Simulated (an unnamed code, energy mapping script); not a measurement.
# FeI2: J from the energies of magnetic orders, part 2 of 2

Aim: the exchange couplings of FeI2 from the energies of a few collinear orders, and the ordering temperature that they give.

PBE with U = 4.5 eV on Fe d, ortho-atomic projectors; plane waves, U on orthogonalised atomic orbitals unless named otherwise, collinear spin, no spin–orbit coupling.

So far. Step 4 (Parallel start in cell A (6 atoms)): The run ends ferromagnetic.

The database entry behind the starting cell has ideal inner coordinates that were not refined, so it need not match the best structure at ambient conditions.

### 5. Compensated +− start in cell A (6 atoms)

This order reverses 4 of the 6 neighbours at 4.04 Å and 2 of the 2 neighbours at 6.75 Å, counted for an average magnetic atom.

The input, input.yaml:

```yaml
crystal:
  lattice:
    - [-4.04, 0.0, 0.0]
    - [0.0, 6.997485262, 0.0]
    - [2.02, -3.498742631, -6.75]
  atoms:
    - { symbol: Fe, position: [0.0, 0.0, 0.0], spin: 4.0 }
    - { symbol: Fe, position: [0.5, 0.5, 0.0], spin: -4.0 }
    - { symbol: I, position: [0.875, 0.208333334, 0.75] }
    - { symbol: I, position: [0.375, 0.708333333, 0.75] }
    - { symbol: I, position: [0.125, 0.791666666, 0.25] }
    - { symbol: I, position: [0.625, 0.291666667, 0.25] }
magnetization:
  spin_polarized: true
kpoints:
  mp_grid: { grid: [5, 3, 5] }
hamiltonian:
  xc: pbe
  hubbard:
    sites:
      - { species: Fe, l: d, u_eff: 4.5 }
      - { site: 0, l: d, u_eff: 4.5, starting_ns: [{ spin: up, occupation_matrix: fe1_major }, { spin: down, occupation_matrix: fe1_minor }] }
      - { site: 1, l: d, u_eff: 4.5, starting_ns: [{ spin: up, occupation_matrix: fe1_minor }, { spin: down, occupation_matrix: fe1_major }] }
    projectors: ortho-atomic
    occupation_matrices:
      fe1_major:
        matrix:
          - [0.999, 0.0, 0.0, 0.0, 0.0]
          - [0.0, 0.998, 0.0, 0.0, 0.0]
          - [0.0, 0.0, 0.998, 0.0, 0.0]
          - [0.0, 0.0, 0.0, 0.998, 0.0]
          - [0.0, 0.0, 0.0, 0.0, 0.998]
      fe1_minor:
        matrix:
          - [0.023, -0.007, -0.004, -0.002, -0.004]
          - [-0.007, 0.188, -0.132, 0.182, -0.06]
          - [-0.004, -0.132, 0.341, -0.269, 0.182]
          - [-0.002, 0.182, -0.269, 0.569, -0.303]
          - [-0.004, -0.06, 0.182, -0.303, 0.219]
scf:
  occupations: { method: fermi_dirac, width: 0.05 }
output:
  eigenvalues: true
  write_density: true
  write_potential: true
  elf: true
  volumetric_format: npy
```

The run is started by

```bash
> dft run input.yaml --threads 4 --pin off --max-ram 8192MiB --backend cpu --events-out ev --progress --plain --runs-dir out
```

Numbers of over 12 decimals in the logs are rounded to 6 here.

The log of the run:

```text
[...]
Crystal: 6 atoms, lattice volume = 190.821 Å³
Basis set: ecut = 420 eV, 3759 PW (Γ)
Bands: 65, of which v1, the nominal top of the filled ones, is band 50 counted from 1 (49 counted from 0)
Symmetry: 2 space group operations
k-points: 38 of 75
[...]
Starting moments: Σ|m| = 8 μB on 2 of 6 sites
[...]
WARN: the translation (0.5, 0.5, 0) carries every atom to within crystal.symmetry.tolerance of an atom of its element with the starting moment reversed, but both spin channels are solved: site 2 translated lies 1.00e-9 (fractional; 7.00e-9 Å) from site 3 (counted from 0 in this solve's list of atoms, which can differ from the deck's where the deck declares a space group, asks for a supercell or sets defects), and one [...]
SCF iter   1: F=—  HF=-39015.163229 eV  |F-HF|=—  |Δ(HF+E_count)|=         —  Δρ=1.17e-1 (↑1.17e-1 ↓1.17e-1)  dr2=9.71e1  dr2_m=9.18e0  M=0.000 μB ∫|m|=4.186 μB  β_m=0.30  ethr=3.10e-3  ⟨swp⟩=6.9  Hψ=19613  notcnv=0  defer=132
[...]
SCF iter  35: F=—  HF=-39011.020317 eV  |F-HF|=—  |Δ(HF+E_count)|=   1.16e-5  Δρ=2.86e-5 (↑2.85e-5 ↓2.86e-5)  dr2=7.62e-7  dr2_m=7.10e-7  M=-0.000 μB ∫|m|=7.741 μB  ethr=9.19e-11  ⟨swp⟩=5.9  Hψ=24004  notcnv=0
[...]
iteration 35: the SCF's residuals had fallen too slowly under its mixing. It goes on by minimising its free energy, and can end on another state than longer mixing would; under `scf.algorithm: density_mixing` no SCF does so, but by `scf.convergence.dm_fallback`
SCF iter  36: F=—  HF=-39011.020326 eV  |F-HF|=—  |Δ(HF+E_count)|=   9.09e-6  Δρ=9.09e-6 (↑9.09e-6 ↓8.73e-6)  dr2=1.67e-7  dr2_m=6.20e-8  M=0.000 μB ∫|m|=7.741 μB  ethr=9.19e-11  ⟨swp⟩=4.1  Hψ=29958  notcnv=0
[...]
SCF iter  40: F=-39011.020350 eV  HF=-39011.020350 eV  |F-HF|=1.71e-8  |Δ(HF+E_count)|=  2.91e-11  Δρ=2.06e-6 (↑1.58e-6 ↓2.06e-6)  dr2=1.92e-8  dr2_m=1.66e-9  M=-0.000 μB ∫|m|=7.738 μB  ethr=1.91e-11  ⟨swp⟩=2.4  Hψ=18608  notcnv=0
SCF 1 converged in 40 iterations: F = -39011.020350 eV  dr2 = 1.92e-8
[...]
WARN: this state was not checked for a lower one beside it: the run's test of it (scf.lower_state_search) could not run behind this SCF: the input's occupations specify this state, and scf.lower_state_search is neither standard nor full (specified_state)
SCF converged after 40 iterations
Stability not told: the SCF's own minimisation came to no verdict on its close; the lowest value that the minimisation read is 7.1e-3 (residual 3.1e-3): no lower mode is shown, and none is ruled out
Magnetization: -0.0000 μB (50.0000 up, 50.0000 down)
Absolute magnetization: 7.7365 μB (∫|ρ↑−ρ↓|, with the PAW one-centre terms)
[...]
Per-site moments (μB) at R_I (Å): [(3.652298, 1.187555), (-3.652294, 1.187555), (-0.018590, 1.187555), (0.018588, 1.187555), (-0.018590, 1.187555), (0.018588, 1.187555)]
Free energy (F): -39011.020350 eV
[...]
Internal energy: -39011.020350 eV  (E = F + TS)
E sigma→0 (E₀):  -39011.020350 eV
Fermi energy:    7.927968 eV
[...]
--- Specified on-site occupations, and those of the state reported ---
  electrons in the specified blocks: 12.6620 specified, 12.6680 found
[...]
--- Band table (eV; the first three rows and the last of 76) ---
  k-point 0 ↑: bands = [... 46 lower, 6.6306, 6.6433, 6.6634, 6.6700, 9.1549, 9.3017, 9.4611, 9.9915, ... 11 higher]
  k-point 1 ↑: bands = [... 46 lower, 6.5552, 6.5930, 6.7152, 6.7514, 9.1814, 9.2897, 9.4791, 10.0141, ... 11 higher]
  k-point 2 ↑: bands = [... 46 lower, 6.4935, 6.5334, 6.7047, 6.8566, 9.1965, 9.2947, 9.4641, 10.2168, ... 11 higher]
  k-point 37 ↓: bands = [... 46 lower, 5.5534, 5.7671, 6.1113, 6.5921, 9.0375, 9.3604, 9.5339, 9.9139, ... 11 higher]
Occupation matrices written to <dir>
```

Elapsed: 2.3 min, on 4 threads of Arm Neoverse V2, shared host; peak memory 2.5 GiB; 9.1 min of CPU time.

Spin moment in the sphere by atom:

```csv
atom,spin moment in the sphere (μB)
Fe1,3.65
Fe2,-3.65
I3,-0.02
I4,0.02
I5,-0.02
I6,0.02
```

The run ends antiferromagnetic, 1.59 meV a magnetic atom below the parallel order of its cell.

Spin density in the ab plane at fractional z = 0.000, with atoms of Fe within 0.2 Å of it.

Ten even steps from '_' (-7.7 e/Å³) to '@' (7.5 e/Å³), each cell a mean:
```
%%##++++++++++++++++++++++##
++++++++++++++++++++++++++++
++++++++++++++++++++++++++++
++++++++++++++++++++++++++++
++++++++++++++++++++++++++++
++++++++++++++++++++++++++++
++++++++++++++++++++++++++++
++++++++++++++++++++++++++++
++++++++++++======++++++++++
++++++++============++++++++
++++++++====--::--==++++++++
++++++++====..__::==++++++++
++++++++====::..--====++++++
++++++++==============++++++
++++++++++==========++++++++
++++++++++++++++++++++++++++
++++++++++++++++++++++++++++
++++++++++++++++++++++++++++
++++++++++++++++++++++++++++
++++++++++++++++++++++++++++
++++++++++++++++++++++++++++
++++++++++++++++++++++++++++
##**++++++++++++++++++++++**
@@##++++++++++++++++++++**%%
```
Columns run along a (4.0 Å), rows up along b (7.0 Å). Atoms in or near the plane, at fractional coordinates: Fe at (0.00, 0.00), Fe at (0.50, 0.50).

ELF in the ab plane at fractional z = 0.000, with atoms of Fe within 0.2 Å of it. It is the smooth field of the valence electrons, not physical close to the nuclei.

Ten even steps from '0' (0.08) to '9' (0.86), each cell a mean:
```
87310000001257
64100111110124
22000122210001
00001122210000
10000122210000
11000111100001
21100011000012
22100000000012
22100011000012
11100144210011
00001377531100
00003599852000
00013589731000
11101245410011
22100012200012
22100000000012
22100000000012
11000011100011
10000122110001
00000122210000
10001122210001
42000111110024
86310000000147
98520000000268
```
Columns run along a (4.0 Å), rows up along b (7.0 Å). Atoms in or near the plane, at fractional coordinates: Fe at (0.00, 0.00), Fe at (0.50, 0.50).

### 6. Run 3 (parallel; cell B, 6 atoms)

A new cell needs its own zero of energy.

This run holds the same structure in another cell (b 6.997 → 4.040 Å, c 7.867 → 13.500 Å, α 116.4 → 90.0°, β 104.9 → 90.0°, γ 90.0 → 120.0°).

The input, input.yaml:

```yaml
crystal:
  lattice:
    - [4.04, 0.0, 0.0]
    - [-2.02, 3.498742631, 0.0]
    - [0.0, 0.0, 13.5]
  atoms:
    - { symbol: Fe, position: [0.0, 0.0, 0.0], spin: 4.0 }
    - { symbol: Fe, position: [0.0, 0.0, 0.5], spin: 4.0 }
    - { symbol: I, position: [0.333333333, 0.666666667, 0.125] }
    - { symbol: I, position: [0.333333333, 0.666666667, 0.625] }
    - { symbol: I, position: [0.666666667, 0.333333333, 0.375] }
    - { symbol: I, position: [0.666666667, 0.333333333, 0.875] }
magnetization:
  spin_polarized: true
kpoints:
  mp_grid: { grid: [6, 6, 2] }
hamiltonian:
  xc: pbe
  hubbard:
    sites:
      - { species: Fe, l: d, u_eff: 4.5 }
      - { site: 0, l: d, u_eff: 4.5, starting_ns: [{ spin: up, occupation_matrix: fe1_major }, { spin: down, occupation_matrix: fe1_minor }] }
      - { site: 1, l: d, u_eff: 4.5, starting_ns: [{ spin: up, occupation_matrix: fe1_major }, { spin: down, occupation_matrix: fe1_minor }] }
    projectors: ortho-atomic
    occupation_matrices:
      fe1_major:
        matrix:
          - [0.999, 0.0, 0.0, 0.0, 0.0]
          - [0.0, 0.998, 0.0, 0.0, 0.0]
          - [0.0, 0.0, 0.998, 0.0, 0.0]
          - [0.0, 0.0, 0.0, 0.998, 0.0]
          - [0.0, 0.0, 0.0, 0.0, 0.998]
      fe1_minor:
        matrix:
          - [0.023, -0.007, -0.004, -0.002, -0.004]
          - [-0.007, 0.188, -0.132, 0.182, -0.06]
          - [-0.004, -0.132, 0.341, -0.269, 0.182]
          - [-0.002, 0.182, -0.269, 0.569, -0.303]
          - [-0.004, -0.06, 0.182, -0.303, 0.219]
scf:
  occupations: { method: fermi_dirac, width: 0.05 }
output:
  eigenvalues: true
```

The log of the run:

```text
[...]
Crystal: 6 atoms, lattice volume = 190.821 Å³
Basis set: ecut = 420 eV, 3765 PW (Γ)
Bands: 65, of which v1, the nominal top of the filled ones, is band 50 counted from 1 (49 counted from 0)
Symmetry: 4 space group operations
k-points: 40 of 72
[...]
Starting moments: Σ|m| = 8 μB on 2 of 6 sites
[...]
k-point 0 ↑: bands = [... 46 lower, 6.4734, 6.5266, 6.5800, 6.6218, 6.8290, 6.8773, 6.9955, 7.0463, ... 11 higher]
  k-point 1 ↑: bands = [... 46 lower, 6.4948, 6.4948, 6.5315, 6.5315, 6.9261, 6.9261, 6.9754, 6.9754, ... 11 higher]
  k-point 2 ↑: bands = [... 46 lower, 5.6969, 5.8776, 6.0611, 6.1174, 6.2116, 6.6550, 6.8127, 6.9379, ... 11 higher]
  k-point 39 ↓: bands = [... 46 lower, 9.1935, 9.1935, 9.4578, 9.4578, 9.5962, 9.5962, 10.1976, 10.1976, ... 11 higher]
Occupation matrices written to <dir>
[key lines of the parts left out:]
SCF converged after 11 iterations
Magnetization: 8.0000 μB (54.0000 up, 46.0000 down)
Free energy (F): -39011.018385 eV
Fermi energy:    7.886238 eV
```

Wall time 14 s (4 threads); peak memory 1.2 GiB.

The run ends ferromagnetic. For each magnetic atom its energy differs from the parallel run of the first cell by -0.61 meV, an error that one common reference would have brought in.

### 7. Compensated +− start in cell B (6 atoms)

This order reverses 0 of the 6 neighbours at 4.04 Å and 2 of the 2 neighbours at 6.75 Å, counted for an average magnetic atom.

Edit input.yaml of step 6 so:

```diff
@@ -7,3 +7,3 @@
     - { symbol: Fe, position: [0.0, 0.0, 0.0], spin: 4.0 }
-    - { symbol: Fe, position: [0.0, 0.0, 0.5], spin: 4.0 }
+    - { symbol: Fe, position: [0.0, 0.0, 0.5], spin: -4.0 }
     - { symbol: I, position: [0.333333333, 0.666666667, 0.125] }
@@ -22,3 +22,3 @@
       - { site: 0, l: d, u_eff: 4.5, starting_ns: [{ spin: up, occupation_matrix: fe1_major }, { spin: down, occupation_matrix: fe1_minor }] }
-      - { site: 1, l: d, u_eff: 4.5, starting_ns: [{ spin: up, occupation_matrix: fe1_major }, { spin: down, occupation_matrix: fe1_minor }] }
+      - { site: 1, l: d, u_eff: 4.5, starting_ns: [{ spin: up, occupation_matrix: fe1_minor }, { spin: down, occupation_matrix: fe1_major }] }
     projectors: ortho-atomic
```

The log of the run:

```text
[...]
Crystal: 6 atoms, lattice volume = 190.821 Å³
Basis set: ecut = 420 eV, 3765 PW (Γ)
Bands: 65, of which v1, the nominal top of the filled ones, is band 50 counted from 1 (49 counted from 0)
Symmetry: 2 space group operations
k-points: 40 of 72
[...]
Starting moments: Σ|m| = 8 μB on 2 of 6 sites
[...]
k-point 0 ↑: bands = [... 46 lower, 6.6425, 6.6829, 6.9154, 6.9661, 8.9349, 9.3436, 9.3841, 10.4048, ... 11 higher]
  k-point 1 ↑: bands = [... 46 lower, 6.5865, 6.6250, 6.9312, 6.9807, 8.9361, 9.3485, 9.3830, 10.4938, ... 11 higher]
  k-point 2 ↑: bands = [... 46 lower, 6.1958, 6.3361, 6.5671, 6.8868, 9.1012, 9.2381, 9.4281, 10.3964, ... 11 higher]
  k-point 39 ↓: bands = [... 46 lower, 5.5265, 5.7730, 6.2525, 6.6020, 9.1947, 9.4624, 9.5951, 9.8354, ... 11 higher]
Occupation matrices written to <dir>
[key lines of the parts left out:]
SCF converged after 12 iterations
Magnetization: 0.0000 μB (50.0000 up, 50.0000 down)
Free energy (F): -39011.024098 eV
Fermi energy:    7.872379 eV
```

Wall time 7.8 s (4 threads); peak memory 1.1 GiB; 30 s of CPU time.

The run ends antiferromagnetic, 2.86 meV a magnetic atom below the parallel order of its cell.

### 8. Mapping onto a Heisenberg model

Each energy difference is a sum of couplings weighted by the pairs that the order reverses. A few near shells are fitted to the differences by least squares. Energies are those extrapolated to zero occupation width, not the free energies F.

Energies from the parallel order of the same cell:

```csv
order,atoms,energy (meV a magnetic atom),moments (μB),moments kept as typed,"opposed neighbours at 4.04, 6.75 Å"
parallel in cell A,6,0.00,3.66,yes,"0, 0"
compensated +− in cell A,6,-1.59,3.65,yes,"4, 2"
parallel in cell B,6,0.00,3.66,yes,"0, 0"
compensated +− in cell B,6,-2.86,3.66,yes,"0, 2"
```

The Heisenberg fit (each pair counts twice, positive J is ferromagnetic):

```
 pair  distance (Å)  neighbours  J (meV)
Fe–Fe          4.04           6    0.158
Fe–Fe          6.75           2   -0.714
```

These orders cannot tell some unfitted shells from fitted ones: the value at 4.04 Å holds J(4.04) + J(7.00) − 2 J(7.87) and the value at 6.75 Å holds J(6.75) + 6 J(7.87); other unfitted shells add to the values wholly or in part. No temperature is drawn.

Limits of this fit: the pairs at 7.00 Å are left out of the fit, though near enough to matter.

### 9. Summary of results

| Property | Result |
| --- | --- |
| lowest order tried | compensated +− in cell B |
| largest fitted value (a combination of shells), Fe–Fe at 6.75 Å | -0.714 meV |

What this shows: Of the orders tried, FeI2 prefers the order “compensated +− in cell B” under PBE+U (4.5 eV), with 0 of 6 neighbours at 4.04 Å and 2 of 2 neighbours at 6.75 Å opposed. Orders that were not tried, spirals among them, may lie lower. The largest fitted value is -0.71 meV, at 6.75 Å. It is a combination of shells that these orders cannot split, so neither its size nor its sign can be laid on that pair alone. The orders also reverse pairs at 7.00 and 7.87 Å, which are not fitted, so the fitted values hold their part too. No fitted order reverses the pairs at 8.08 Å, so their coupling is unknown and is set to zero in the model. 2 energy differences fix 2 couplings with none to spare, so the fit tests nothing. In the fitted orders moments change by up to 0.23 % against the parallel run of the same cell, so their size stays put. The pairs at 7.00 Å are nearer than the strongest fitted shell or at most 15 % farther, and these orders do not fix their coupling, so no ordering temperature is given. With a near shell that the orders cannot separate, no temperature is given. The program narrowed the symmetry for the carried occupation matrices. Where that marks an ordered orbital filling, bonds of one length need not share one coupling; each fitted J is a mean over the bonds that the orders reverse.

[Logs and program files are shortened in this print: banners, set-up blocks, solver, clock and traceback lines can be left out without a mark of their own.]

[Logs are printed without paths, hosts, clocks, repeated set-up lines and the standing remarks that a program may print on its own settings, such as how far it seeks lower states.]

[Hosts, paths, dates, database ids (printed as entryN), source tags and the programs' standing remarks are cut or masked in the printed files.]

[Where a cell is said to come from a database of computed structures, the database is the Materials Project.]
